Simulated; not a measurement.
# Second-order optical response of CaH2SO (model structure)

How strongly does CaH2SO (model structure) double the frequency of light? The structure is a model built here, which may or may not match a known phase.

Main program and level: unnamed code; DFT, PBE, plane-wave PAW, default files, scalar-relativistic, independent-particle optical response without local fields.

Most raw output is cut from this account.

## (1) The starting structure

The cell holds 5 atoms: 1 Ca, 1 S, 1 O and 2 H. Cell: a = 3.929 Å, b = 3.929 Å, c = 33.016 Å, α = 90.0°, β = 90.0°, γ = 120.0°. The O of the upper face replaced by S in a single layer of CaH2O2. Vacuum lies along c. The height across the vacuum is the one that the program set for its solve, not the one typed.

## (2) Relaxation

Spectra hang on bond lengths, so the cell is first brought to its minimum.

This step: DFT, PBE, plane-wave PAW, default files, scalar-relativistic, relaxation.

input.yaml reads:

```yaml
crystal:
  lattice:
    - [3.92947, 0.0, 0.0]
    - [-1.964735, 3.40302084, 0.0]
    - [0.0, 0.0, 20.208727]
  atoms:
    - { symbol: Ca, position: [0.66666667, 0.33333333, 0.5] }
    - { symbol: S, position: [0.0, 0.0, 0.56228636] }
    - { symbol: O, position: [0.33333333, 0.66666667, 0.43771364] }
    - { symbol: H, position: [0.0, 0.0, 0.61400983] }
    - { symbol: H, position: [0.33333333, 0.66666667, 0.38599017] }
  periodic: [true, true, false]
kpoints:
  mp_grid: { grid: [8, 8, 1] }
scf:
  occupations: { method: fermi_dirac, width: 0.05 }
hamiltonian:
  xc: pbe
  pseudopotentials: { kind: paw }
output:
  forces: true
  stress: true
relax:
  f_tol: 0.02
  max_steps: 50
  cell: {}
```

Command:

```bash
> dft run input.yaml --threads 4 --pin off --max-ram 8192MiB --backend cpu --events-out ev --progress --plain --runs-dir out
```

The job ended after 7.3 s (4 threads of AMD EPYC 9R45, shared host; peak memory 0.65 GiB).

With the open boundary the program solves in a cell lengthened to 33.0 Å along the normal; volumes below are of that cell.

Relaxation path:

| step | energy less that of the first step (eV) | largest force component (eV/Å) | volume (Å³) |
| --- | --- | --- | --- |
| 1 | 0.0000 | 17.8103 | 441.49 |
| 2 | -2.0463 | 6.1911 | 443.68 |
| 3 | -2.4639 | 1.9696 | 445.61 |
| 4 | -2.5125 | 0.4838 | 451.47 |
| 5 | -2.5193 | 0.0985 | 450.81 |
| 6 | -2.5199 | 0.0082 | 450.63 |
| 7* | -2.5226 | 0.0087 | 450.63 |

Relaxation steps marked * repeat the geometry before them on a plane-wave basis chosen anew for their cell, so energy and pressure can jump there.

The run keeps the 6 symmetry operations that it works with, so distortions that break them were not tested.

| cell as run | before | after | change |
| --- | --- | --- | --- |
| a (Å) | 3.929 | 3.970 | +1.0 % |
| b (Å) | 3.929 | 3.970 | +1.0 % |

The atoms that moved most (Å, along periodic axes as changes of fractional coordinates times the final cell, across vacuum about the mean position):

| atom | dx | dy | dz | length |
| --- | --- | --- | --- | --- |
| H4 | 0.000 | 0.000 | 0.285 | 0.285 |
| Ca1 | 0.000 | 0.000 | -0.277 | 0.277 |
| H5 | 0.000 | 0.000 | 0.040 | 0.040 |
| O3 | 0.000 | 0.000 | -0.035 | 0.035 |
| S2 | 0.000 | 0.000 | -0.013 | 0.013 |

Final coordinates:

```xyz
5
Lattice="3.9699 0.0000 0.0000 -1.9850 3.4381 0.0000 0.0000 0.0000 33.0160" Properties=species:S:1:pos:R:3
Ca    1.9850    1.1460    9.8270
S     0.0000    0.0000   11.3505
O     0.0000    2.2920    8.8106
H     0.0000    0.0000   12.6938
H     0.0000    2.2920    7.8399
```

The relaxation ends with a largest force component of 0.0087 eV/Å.

## (3) Ground state and bands

First the ground state: is it a metal or has it a gap?

This step: DFT, PBE, plane-wave PAW, default files, scalar-relativistic, ground state.

input.yaml reads:

```yaml
crystal:
  lattice:
    - [3.969923911, 0.0, 0.0]
    - [-1.9849619555, 3.438054958, 0.0]
    - [0.0, 0.0, 33.0159741191]
  atoms:
    - { symbol: Ca, position: [0.6666666667, 0.3333333333, 0.2976429779] }
    - { symbol: S, position: [0.0, 0.0, 0.3437894056] }
    - { symbol: O, position: [0.3333333333, 0.6666666667, 0.2668588427] }
    - { symbol: H, position: [0.0, 0.0, 0.3844734574] }
    - { symbol: H, position: [0.3333333333, 0.6666666667, 0.2374587566] }
  periodic: [true, true, false]
kpoints:
  mp_grid: { grid: [8, 8, 1] }
  band_path:
    path:
      - [0.0, 0.0, 0.0]
      - [0.5, 0.0, 0.0]
      - [0.33333333, 0.33333333, 0.0]
      - [0.0, 0.0, 0.0]
    npoints: 20
scf:
  occupations: { method: fermi_dirac, width: 0.05 }
  n_extra_bands: 9
hamiltonian:
  xc: pbe
  pseudopotentials: { kind: paw }
output:
  forces: true
  stress: true
  populations: true
  write_bands: true
```

Elapsed: 4 s, on 4 threads; peak memory 0.83 GiB.

Numbers from this step:

```
free energy                  : -3322.1873 eV
Fermi energy                 : -3.076 eV
gap by band count            : 1.918 eV
electrons                    : 24
symmetry operations          : 6
gap on the k-mesh            : 1.918 eV
gap on the path              : 1.918 eV
least direct gap on the path : 1.918 eV
```

There is a gap, 1.92 eV on the path. The cell is left with forces up to 0.01 eV/Å after its relaxation.

## (4) Spectrum

The spectrum is a sum over vertical transitions between filled and empty bands at the fixed density, so many empty bands are needed.

This step: DFT, PBE, plane-wave PAW, default files, scalar-relativistic, independent-particle optical response without local fields.

input.yaml, the sections that differ from step 3:

```yaml
kpoints:
  mp_grid: { grid: [8, 8, 1] }
scf:
  occupations: { method: fixed }
output:
  optics:
    e_range: [0, 12]
    de: 0.05
    sigma: 0.1
    nscf_kmesh: { grid: [12, 12, 1] }
    bands: { spectra_wanted_up_to: 12 }
# crystal, hamiltonian: as in step 3
```

Elapsed: 19 s, on 4 threads; peak memory 1.4 GiB; 70 s of CPU time.

Numbers from this step:

```
static polarisability along x                         : 1.096 Å
onset (0.5 % absorbance, or the direct gap if higher) : 4.162 eV
strongest absorbance peak                             : 11.09 eV
peak absorbance                                       : 10.61 %
least direct gap on the mesh                          : 1.920 eV
bands summed                                          : 68
spectra valid up to                                   : 16.63 eV
program's estimate of the k-sum error in Im epsilon   : 0.09 %
electrons in the f-sum                                : 14.42
```

Absorbance of the free sheet, E ∥ x or y against photon energy; read off at these points:

photon energy (eV), absorbance of the free sheet, E ∥ x or y (%) and a bar:
```
    1.500        0.0 
    1.750        0.0 
    2.000        0.3 #
    2.250        0.2 
    2.500        0.1 
    2.750        0.1 
    3.000        0.1 
    3.250        0.1 
    3.500        0.1 
    3.750        0.1 
    4.000        0.2 #
    4.250        0.8 ##
    4.500        4.2 ############
    4.750        3.5 ##########
    5.000        3.6 ##########
    5.250        4.0 ###########
    5.500        5.5 ################
    5.550        5.6 ################
    5.750        5.0 ##############
    6.000        3.7 ##########
    6.250        4.9 ##############
    6.500        5.2 ###############
    6.750        4.3 ############
    7.000        6.3 ##################
    7.250        7.9 ######################
    7.300        8.4 ########################
    7.500        6.4 ##################
    7.750        4.7 #############
    8.000        5.7 ################
    8.100        6.0 #################
    8.250        5.7 ################
    8.500        5.4 ###############
    8.750        7.7 ######################
    9.000        9.9 ############################
    9.150       10.4 #############################
    9.250        9.9 ############################
    9.500        6.9 ####################
    9.750        6.1 #################
   10.000        5.9 #################
   10.250        5.1 ##############
   10.500        4.9 ##############
   10.750        5.7 ################
   11.000        9.3 ##########################
   11.100       10.6 ##############################
   11.250       10.1 #############################
   11.500        7.5 #####################
   11.750        4.9 ##############
   12.000        5.0 ##############
```

## (5) Second-order susceptibility

Perturbation theory gives the static χ(2) as a third derivative of the energy, with local fields and without empty bands; it vanishes with a centre of inversion.

This step: DFT, PBE, plane-wave PAW, default files, scalar-relativistic, static second-order response by perturbation theory.

Edit input.yaml of step 4 so:

```diff
@@ -19,8 +19,3 @@
   pseudopotentials: { kind: paw }
-output:
-  optics:
-    e_range: [0, 12]
-    de: 0.05
-    sigma: 0.1
-    nscf_kmesh: { grid: [12, 12, 1] }
-    bands: { spectra_wanted_up_to: 12 }
+dielectric:
+  raman: true
```

Wall time 97 s (4 threads); peak memory 2.1 GiB.

Numbers from this step:

| Item | Value |
| --- | --- |
| largest chi(2) component at low energy | 6.550 nm pm/V |

Static second-order susceptibility; symmetry ties some of these components together, cell value times cell height. Chi2, by row:

| component | χ(2) (nm·pm/V) |
| --- | --- |
| xxy | -6.55 |
| xxz | 4.48 |
| yyy | 6.55 |
| yyz | 4.48 |
| zzz | 0.74 |

## (6) Results

```
gap on the path                                                      : 1.92 eV
least direct gap on the path                                         : 1.92 eV
static polarisability along x                                        : 1.10 Å
onset (0.5 % absorbance, or the direct gap if higher)                : 4.16 eV
strongest absorbance peak                                            : 11.1 eV
peak absorbance                                                      : 10.6 %
largest chi(2) component at low energy (second-order susceptibility) : 6.55 nm pm/V
```

The largest component at low energy is 6.55 nm pm/V. In the base spectrum excitons and phonon-assisted transitions are missing, and so are local fields; PBE gaps are as a rule too small, which pulls the onset down and the polarisability up. In the base run ε includes the program's bounded estimate of what the bands above those summed add. In the base run the cell is 33.0 Å high, and the in-plane polarisability is (ε − 1) times that height over 4π; a run in another cell uses its own height.

[Logs are printed without paths, hosts, clocks, repeated set-up lines and the standing remarks that a program may print on its own settings, such as how far it seeks lower states.]

[Hosts, paths, dates, database ids (printed as entryN), source tags and the programs' standing remarks are cut or masked in the printed files.]
